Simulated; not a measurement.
# V_Li (site 2) (+1) in a 72-atom cell of Li3As (P6_3/mmc)

How does the lattice of Li3As (P6_3/mmc) respond to V_Li (site 2) at charge +1, and which states lie at the filling edge? The model is a cell of 72 host atoms with 1 Li taken out.

Calculated with an electronic-structure code; plane-wave PAW DFT, PBEsol; relaxation and single points of a defect supercell at fixed charge in a uniform background.

### Step 1. The structure

The cell holds 71 atoms: 53 Li and 18 As. Its edges and angles: a = 12.987 Å, b = 12.987 Å, c = 7.729 Å, α = 90.0°, β = 90.0°, γ = 120.0°. It derives from Li3As (space group P6_3/mmc). Nearest the centre at fractional (0.667, 0.667, 0.750): As48 at 2.50 Å, As40 at 2.50 Å, As71 at 2.50 Å, Li59 at 2.81 Å, Li62 at 2.81 Å, Li35 at 2.81 Å, Li38 at 2.81 Å, Li66 at 2.81 Å. The cell carries charge +1.

As a file:

```xyz
71
Lattice="12.9871 0.0000 0.0000 -6.4935 11.2472 0.0000 0.0000 0.0000 7.7292" Properties=species:S:1:pos:R:3 pbc="T T T"
Li    0.0000    0.0000    1.9323
Li    0.0000    0.0000    5.7969
Li    0.0000    2.4994    4.5188
Li    2.1645    1.2497    0.6542
Li    2.1645    1.2497    3.2104
Li    0.0000    2.4994    7.0750
As    0.0000    2.4994    1.9323
As    2.1645    1.2497    5.7969
Li   -2.1645    3.7491    1.9323
Li   -2.1645    3.7491    5.7969
Li   -2.1645    6.2484    4.5188
Li    0.0000    4.9987    0.6542
Li    0.0000    4.9987    3.2104
Li   -2.1645    6.2484    7.0750
As   -2.1645    6.2484    1.9323
As    0.0000    4.9987    5.7969
Li   -4.3290    7.4981    1.9323
Li   -4.3290    7.4981    5.7969
Li   -4.3290    9.9975    4.5188
Li   -2.1645    8.7478    0.6542
Li   -2.1645    8.7478    3.2104
Li   -4.3290    9.9975    7.0750
As   -4.3290    9.9975    1.9323
As   -2.1645    8.7478    5.7969
Li    4.3290    0.0000    1.9323
Li    4.3290    0.0000    5.7969
Li    4.3290    2.4994    4.5188
Li    6.4935    1.2497    0.6542
Li    6.4935    1.2497    3.2104
Li    4.3290    2.4994    7.0750
As    4.3290    2.4994    1.9323
As    6.4935    1.2497    5.7969
Li    2.1645    3.7491    1.9323
Li    2.1645    3.7491    5.7969
Li    2.1645    6.2484    4.5188
Li    4.3290    4.9987    0.6542
Li    4.3290    4.9987    3.2104
Li    2.1645    6.2484    7.0750
As    2.1645    6.2484    1.9323
As    4.3290    4.9987    5.7969
Li    0.0000    7.4981    1.9323
Li    0.0000    7.4981    5.7969
Li    0.0000    9.9975    4.5188
Li    2.1645    8.7478    0.6542
Li    2.1645    8.7478    3.2104
Li    0.0000    9.9975    7.0750
As    0.0000    9.9975    1.9323
As    2.1645    8.7478    5.7969
Li    8.6581    0.0000    1.9323
Li    8.6581    0.0000    5.7969
Li    8.6581    2.4994    4.5188
Li   10.8226    1.2497    0.6542
Li   10.8226    1.2497    3.2104
Li    8.6581    2.4994    7.0750
As    8.6581    2.4994    1.9323
As   10.8226    1.2497    5.7969
Li    6.4935    3.7491    1.9323
Li    6.4935    3.7491    5.7969
Li    6.4935    6.2484    4.5188
Li    8.6581    4.9987    0.6542
Li    8.6581    4.9987    3.2104
Li    6.4935    6.2484    7.0750
As    6.4935    6.2484    1.9323
As    8.6581    4.9987    5.7969
Li    4.3290    7.4981    1.9323
Li    4.3290    9.9975    4.5188
Li    6.4935    8.7478    0.6542
Li    6.4935    8.7478    3.2104
Li    4.3290    9.9975    7.0750
As    4.3290    9.9975    1.9323
As    6.4935    8.7478    5.7969
```

Screening for the image-charge correction: ε∞ = (7.53, 7.53, 7.64), ε0 = (12.05, 12.05, 12.19), computed on the host (DFPT, PBEsol).

The cell's shortest repeat is 7.7 Å.

### Step 2. Geometry, PBEsol

Random displacements of about 0.03 Å break the site symmetry at the start, so that the relaxation can reach a distorted minimum if there is one. Forces are taken at the zone centre alone. The cell holds 1 electron fewer than the neutral one, with a uniform background that keeps it neutral on the whole.

A first try with fixed occupations did not converge (100 cycles in all, 33 s). This run has a Fermi–Dirac width of 0.01 eV.

Contents of qp1.relax_smeared/input.yaml:

```yaml
crystal:
  lattice:
    - [4.32903254, -3.0e-08, 0.0]
    - [-2.16451625, 3.74905217, 0.0]
    - [0.0, 0.0, 7.72919094]
  atoms:
    - { symbol: Li, position: [0.0, 0.0, 0.25] }
    - { symbol: Li, position: [0.0, 0.0, 0.75] }
    - { symbol: Li, position: [0.33333333, 0.66666667, 0.58463474] }
    - { symbol: Li, position: [0.66666667, 0.33333333, 0.08463474] }
    - { symbol: Li, position: [0.66666667, 0.33333333, 0.41536526] }
    - { symbol: Li, position: [0.33333333, 0.66666667, 0.91536526] }
    - { symbol: As, position: [0.33333333, 0.66666667, 0.25] }
    - { symbol: As, position: [0.66666667, 0.33333333, 0.75] }
  supercell: [3, 3, 1]
  defects: [{ vacancy: 65 }]
total_charge: 1
basis:
  ecutwfc: 420
  xc_grid: 2
hamiltonian:
  xc: pbesol
kpoints:
  mp_grid: { grid: [1, 1, 1] }
scf:
  occupations: { method: fermi_dirac, width: 0.01 }
  max_iter: 100
output:
  forces: true
  charged_corrections:
    epsilon: [7.53, 7.53, 7.64]
    static_epsilon: [12.05, 12.05, 12.19]
relax:
  f_tol: 0.03
  max_steps: 80
  random_displacement: { amplitude: 0.03, seed: 4925 }
checkpoint:
  write: "../qp1.relax_smeared.run"
  compress: false
  write_wavefunctions: true
  write_every: 100000
```

Launch:

```sh
$ dft run input.yaml --threads 4 --pin off --max-ram 6594MiB --backend cpu --events-out ev --progress --plain --runs-dir out
```

Numbers of over 12 decimals in the logs are rounded to 6 here.

What it wrote:

```text
[... repeated set-up lines and file paths are left out, and long positions are rounded to six places ...]
Engine: dft, aarch64-unknown-linux-gnu
Pseudopotentials: kind: paw
Pseudopotential: Li, paw, valence charge 3, recommended cutoff 420 eV (normal), Li.paw
Pseudopotential: As, paw, valence charge 15, recommended cutoff 420 eV (normal), As.paw
Functional definition: PBEsol
  exchange = pbesol_x
  correlation = pbesol_c
Crystal: 71 atoms, lattice volume = 1128.987 Å³
Basis set: ecut = 420 eV, 22093 PW (Γ), exchange–correlation on 180×180×108 points (8 copies of the dense FFT grid, shifted against one another)
Bands: 285, of which v1, the nominal top of the filled ones, is band 214 counted from 1 (213 counted from 0)
Symmetry: 1 space group operations
k-points: 1
Non-local potential: Li, projectors of the file, l = 0: 3, l = 1: 2, l = 2: 1
Non-local potential: As, projectors of the file, l = 0: 2, l = 1: 2, l = 2: 3, l = 3: 1
PAW form: soft (Blöchl's): semilocal exchange-correlation on the pseudo side does not see the compensation charge
PAW frozen core: As, regenerated for the run's functional, and the local potential with it (the file was generated under x = pbe(κ = 0.804, μ = 0.219515), c = pbe(β = 0.066725))
PAW one-centre angular grid: Li, 110 points (default); XC on 64 Gauss nodes
PAW one-centre angular grid: As, 590 points (default); XC on 64 Gauss nodes
Initial density: superposition of atomic densities (neutral atoms scaled as one to the charged cell's electrons: chi_scale 0, normalization atom), corrected by the library's trained network
Initial wavefunctions: pseudopotential atomic-orbital guess
Functional: x = pbesol(κ = 0.804, μ = 0.123457), c = pbesol(β = 0.046)
SCF iter   1: F=—  HF=-97443.547138 eV  |F-HF|=—  |Δ(HF+E_count)|=         —  Δρ=5.19e-3  dr2=7.27e-1  ethr=1.77e-3  ⟨swp⟩=6.0  Hψ=1096  notcnv=0  defer=43
preconditioner: auto → Kerker (q_TF=auto, 2.321 Å⁻¹)  [metal: Δε(μ)=0.009 eV  Ē_g=8.217 eV  σ=0.010 eV  W_gap=0.21  n_scr=232 (ndim 8)  ℏωp=13.2 eV  f_vac=0.003  D(μ)=95.47/eV (n_scr^D=1142)]
SCF iter   2: F=—  HF=-97443.367538 eV  |F-HF|=—  |Δ(HF+E_count)|=   1.80e-1  Δρ=2.97e-3  dr2=2.79e-1  ethr=1.70e-4  ⟨swp⟩=2.0  Hψ=332  notcnv=0  defer=66
SCF iter   3: F=—  HF=-97443.287655 eV  |F-HF|=—  |Δ(HF+E_count)|=   7.99e-2  Δρ=1.20e-3  dr2=5.05e-2  ethr=6.51e-5  ⟨swp⟩=2.0  Hψ=277  notcnv=0  defer=66
SCF iter   4: F=—  HF=-97443.279479 eV  |F-HF|=—  |Δ(HF+E_count)|=   8.18e-3  Δρ=3.85e-4  dr2=1.12e-2  ethr=1.18e-5  ⟨swp⟩=5.0  Hψ=387  notcnv=0  defer=66
SCF iter   5: F=—  HF=-97443.278147 eV  |F-HF|=—  |Δ(HF+E_count)|=   1.33e-3  Δρ=2.19e-4  dr2=3.90e-3  ethr=2.63e-6  ⟨swp⟩=1.0  Hψ=285  notcnv=0  defer=66
SCF iter   6: F=—  HF=-97443.277669 eV  |F-HF|=—  |Δ(HF+E_count)|=   4.78e-4  Δρ=1.50e-4  dr2=1.36e-3  ethr=9.11e-7  ⟨swp⟩=2.0  Hψ=303  notcnv=0  defer=66
SCF iter   7: F=—  HF=-97443.277431 eV  |F-HF|=—  |Δ(HF+E_count)|=   2.39e-4  Δρ=5.49e-5  dr2=1.77e-4  ethr=3.17e-7  ⟨swp⟩=2.0  Hψ=300  notcnv=0  defer=66
SCF iter   8: F=—  HF=-97443.277408 eV  |F-HF|=—  |Δ(HF+E_count)|=   2.24e-5  Δρ=2.38e-5  dr2=4.47e-5  ethr=4.13e-8  ⟨swp⟩=2.0  Hψ=271  notcnv=0  defer=66
SCF iter   9: F=-97443.277390 eV  HF=-97443.277403 eV  |F-HF|=1.34e-5  |Δ(HF+E_count)|=   5.26e-6  Δρ=2.30e-5  dr2=1.56e-5  ethr=5.26e-9  ⟨swp⟩=4.0  Hψ=667  notcnv=0
SCF 1 converged in 9 iterations: F = -97443.277390 eV  dr2 = 1.56e-5
  greatest PAW one-centre occupation: 1.000 electrons in one spin orbital (limit 2), on the Li atom at site 32 (counted from 0), in its partial waves of l = 0
relax step   1: F+E_penalty+E_count = -97443.27738953 eV  Δ(F+E_penalty+E_count) = +0.000e0 eV  max|allowed force component| = 3.241e-1 eV/Å  Δτ_max = 0.0000 Å  (9 SCF iters, dr2 threshold 2.25e-5 eV, accepted)
[... the SCF cycles and remarks between the steps are left out from here to the last step ...]
relax step   2: F+E_penalty+E_count = -97443.52459523 eV  Δ(F+E_penalty+E_count) = -2.472e-1 eV  max|allowed force component| = 1.138e-1 eV/Å  Δτ_max = 0.1945 Å  (10 SCF iters, dr2 threshold 6.56e-6 eV, accepted)
relax step   3: F+E_penalty+E_count = -97443.58555210 eV  Δ(F+E_penalty+E_count) = -6.096e-2 eV  max|allowed force component| = 4.069e-2 eV/Å  Δτ_max = 0.0818 Å  (11 SCF iters, accepted)
SCF iter   1: F=—  HF=-97443.591739 eV  |F-HF|=—  |Δ(HF+E_count)|=         —  Δρ=8.72e-4  dr2=1.21e-2  ethr=1.48e-5  ⟨swp⟩=5.0  Hψ=675  notcnv=0  defer=62
SCF iter   2: F=—  HF=-97443.590184 eV  |F-HF|=—  |Δ(HF+E_count)|=   1.55e-3  Δρ=5.07e-4  dr2=5.73e-3  ethr=2.82e-6  ⟨swp⟩=1.0  Hψ=328  notcnv=0  defer=63
SCF iter   3: F=—  HF=-97443.588681 eV  |F-HF|=—  |Δ(HF+E_count)|=   1.50e-3  Δρ=1.18e-4  dr2=2.25e-4  ethr=1.34e-6  ⟨swp⟩=2.0  Hψ=283  notcnv=0  defer=63
SCF iter   4: F=—  HF=-97443.588655 eV  |F-HF|=—  |Δ(HF+E_count)|=   2.57e-5  Δρ=6.05e-5  dr2=6.52e-5  ethr=5.26e-8  ⟨swp⟩=2.0  Hψ=369  notcnv=0  defer=63
SCF iter   5: F=—  HF=-97443.588768 eV  |F-HF|=—  |Δ(HF+E_count)|=   1.13e-4  Δρ=1.73e-5  dr2=7.81e-6  ethr=1.52e-8  ⟨swp⟩=2.0  Hψ=368  notcnv=0  defer=63
SCF iter   6: F=—  HF=-97443.588769 eV  |F-HF|=—  |Δ(HF+E_count)|=   2.68e-7  Δρ=6.34e-6  dr2=1.19e-6  ethr=1.82e-9  ⟨swp⟩=2.0  Hψ=384  notcnv=0  defer=63
SCF iter   7: F=—  HF=-97443.588768 eV  |F-HF|=—  |Δ(HF+E_count)|=   3.70e-7  Δρ=3.25e-6  dr2=3.86e-7  ethr=2.79e-10  ⟨swp⟩=2.0  Hψ=384  notcnv=0  defer=63
SCF iter   8: F=—  HF=-97443.588768 eV  |F-HF|=—  |Δ(HF+E_count)|=   1.06e-8  Δρ=1.63e-6  dr2=1.24e-7  ethr=9.02e-11  ⟨swp⟩=2.0  Hψ=382  notcnv=0  defer=63
SCF iter   9: F=-97443.588768 eV  HF=-97443.588768 eV  |F-HF|=3.82e-8  |Δ(HF+E_count)|=   2.02e-9  Δρ=1.11e-6  dr2=4.58e-8  ethr=2.34e-11  ⟨swp⟩=3.0  Hψ=666  notcnv=0
SCF 4 converged in 9 iterations: F = -97443.588768 eV  dr2 = 4.58e-8
relax step   4: F+E_penalty+E_count = -97443.58876829 eV  Δ(F+E_penalty+E_count) = -3.216e-3 eV  max|allowed force component| = 4.746e-3 eV/Å  Δτ_max = 0.0148 Å  (9 SCF iters, accepted)
NSCF: frozen V_eff on 1 k-points
the search or the solves at the SCF's close seem to have found levels that the self-consistency loop had missed (the run counts 1). By its estimate they hold under 1e-12 electrons; where the run keeps them, the occupations were computed again with them
SCF converged after 9 iterations
Free energy (F): -97443.588768 eV
Harris-Foulkes:  -97443.588768 eV  (|F-HF|=3.82e-8)
Internal energy: -97443.561048 eV  (E = F + TS)
E sigma→0 (E₀):  -97443.574908 eV
Entropy (-TS):   -0.027720 eV (-0.390 meV/atom)
Fermi energy:    4.459632 eV
--- Per-component energies (eV) ---
  E_band       = -9537.754591
  E_kinetic    = 3050.590761
  E_local      = -44931.968605  (includes V_loc(G=0)·N_el)
  E_nonlocal   = -13777.741577
  E_hartree    = 22387.228063
  E_xc         = -1987.263167
  E_vxc        = -2168.957134  (∫ρ·V_xc dr)
  E_paw        = -33327.323163  (= ΣΔE_a)
  E_vpaw       = 3515.863046  (= ΣTr[D̂ρ^β])
  E_aug_tail   = 0.000976  (compensation charges beyond the density's cutoff)
  E_ewald      = -28874.480051
  E_core_change = 17.395716  (= ΣΔE_core)
  E_smearing   = -0.027720  (= −TS)
  E_closure    = 0.000000  (closes the sum)
  E_deformation_potential = 13.078506  (in the stress; not in F)
  Σ components = -97443.588768   (vs F -97443.588768, Δ=0.00e0)
--- Forces (eV/Å), atoms counted from 1 ---
  atom   1  Li     0.00009797    -0.00001069    -0.00112810
  atom   2  Li    -0.00158367     0.00019129    -0.00039127
  [... 32 atoms left out ...]
  atom  35  Li     0.00010413     0.00056115     0.00117428
  [... 2 atoms left out ...]
  atom  38  Li     0.00022586     0.00016132    -0.00109472
  [... 1 atom left out ...]
  atom  40  As     0.00026343    -0.00001956    -0.00016651
  [... 7 atoms left out ...]
  atom  48  As     0.00108221     0.00008318    -0.00052415
  [... 10 atoms left out ...]
  atom  59  Li     0.00006802     0.00063409     0.00121024
  [... 2 atoms left out ...]
  atom  62  Li     0.00109944    -0.00012898    -0.00045641
  [... 3 atoms left out ...]
  atom  66  Li    -0.00153342    -0.00047944     0.00104242
  atom  67  Li     0.00238731     0.00103102     0.00019716
  [... 1 atom left out ...]
  atom  69  Li    -0.00000209     0.00021071    -0.00078898
  [... 1 atom left out ...]
  atom  71  As     0.00086598    -0.00088991     0.00002631
  max |Σ_I F_I| component: 3.11e-5 eV/Å
--- Charged-cell corrections in eV (Makov–Payne, q = +1.000 e, ε = [12.050, 12.050, 12.190]) ---
  F (periodic)     = -97443.588768  (uncorrected; the corrections below are reported, never added to it)
  E_corr1          = +0.152154  (monopole, q²α_M/2ε̄L, of the cell on which ε is isotropic)
  F Makov-Payne    = -97443.436614  (F + E_corr1; no measured alignment; for a localised charge, not one spread in a band: unchecked)
  no potential alignment in this run, which stands beside a crystal: run the host's input off dft write-host-input, and read the two finished runs by dft place-levels (neither reads a slab, a wire or a sheet, whose cell leaves a vacuum)
--- Band table (eV) ---
  k-point 0: bands = ["-40.7721", "-40.7696", "-40.7696", "-40.7502", [... 277 left out ...] "10.9920", "11.0166", "11.0179", "11.0504"]
--- Relaxed structure (4 steps of the walk, 4 accepted, 0 SCFs on fresh bases) ---
  F+E_penalty+E_count = -97443.58876829 eV   max|allowed force component| = 4.746e-3 eV/Å
  atoms:
    - { symbol: Li, position: [0.000297, 2.761779844994595e-5, 0.248008] }
    - { symbol: Li, position: [-0.002683, -0.000343, 0.748675] }
    [... 32 atoms left out ...]
    - { symbol: Li, position: [0.467578, 0.566629, 0.586868] }
    [... 2 atoms left out ...]
    - { symbol: Li, position: [0.465663, 0.566440, 0.912623] }
    [... 1 atom left out ...]
    - { symbol: As, position: [0.553973, 0.441221, 0.749707] }
    [... 7 atoms left out ...]
    - { symbol: As, position: [0.553969, 0.779221, 0.749797] }
    [... 10 atoms left out ...]
    - { symbol: Li, position: [0.767254, 0.566661, 0.586717] }
    [... 2 atoms left out ...]
    - { symbol: Li, position: [0.765880, 0.566645, 0.912368] }
    [... 3 atoms left out ...]
    - { symbol: Li, position: [0.766338, 0.866546, 0.586912] }
    - { symbol: Li, position: [0.893286, 0.779259, 0.084166] }
    [... 1 atom left out ...]
    - { symbol: Li, position: [0.767011, 0.866535, 0.912640] }
    [... 1 atom left out ...]
    - { symbol: As, position: [0.891991, 0.779292, 0.749723] }
```

It took 29 s on 4 threads of Arm Neoverse V2, shared host; peak memory 1.3 GiB.

Step by step:

| step | energy less that of the first step (eV) | largest force component (eV/Å) |
| --- | --- | --- |
| 1 | 0.0000 | 0.3241 |
| 2 | -0.2472 | 0.1138 |
| 3 | -0.3082 | 0.0407 |
| 4 | -0.3114 | 0.0047 |

The atoms that moved most (Å, from the sites as typed, ahead of the random displacement, the mean shift of all atoms taken out):

| atom | dx | dy | dz | length |
| --- | --- | --- | --- | --- |
| Li35 | 0.228 | 0.126 | 0.019 | 0.261 |
| Li62 | -0.227 | 0.126 | -0.021 | 0.260 |
| Li69 | 0.005 | -0.250 | -0.019 | 0.251 |
| Li66 | -0.004 | -0.250 | 0.020 | 0.251 |
| Li59 | -0.209 | 0.126 | 0.018 | 0.245 |
| Li38 | 0.204 | 0.123 | -0.019 | 0.239 |
| Li13 | 0.066 | 0.046 | 0.024 | 0.084 |
| Li60 | -0.063 | 0.047 | -0.025 | 0.082 |

The largest force component ends at 0.0047 eV/Å, within the tolerance of 0.03 eV/Å. The energy fell by 0.31 eV, counted from the randomly displaced start.

Neighbours of the ideal centre at the end:

| atom | distance (Å) |
| --- | --- |
| As48 | 2.533 |
| As71 | 2.534 |
| As40 | 2.536 |
| Li62 | 2.568 |
| Li35 | 2.570 |
| Li69 | 2.576 |
| Li66 | 2.577 |
| Li59 | 2.585 |
| Li38 | 2.587 |

[end of part 1 of 2]

[Logs are printed without paths, hosts, clocks, repeated set-up lines and the standing remarks that a program may print on its own settings, such as how far it seeks lower states.]

[Hosts, paths, dates, database ids (printed as entryN), source tags and the programs' standing remarks are cut or masked in the printed files.]

[A defect's name tells the site on which it was built; relaxed atoms can leave that site.]

[For some hosts the program warned that the k-mesh of the response run may be too coarse for force constants and the static dielectric constant; such warnings are not shown here.]
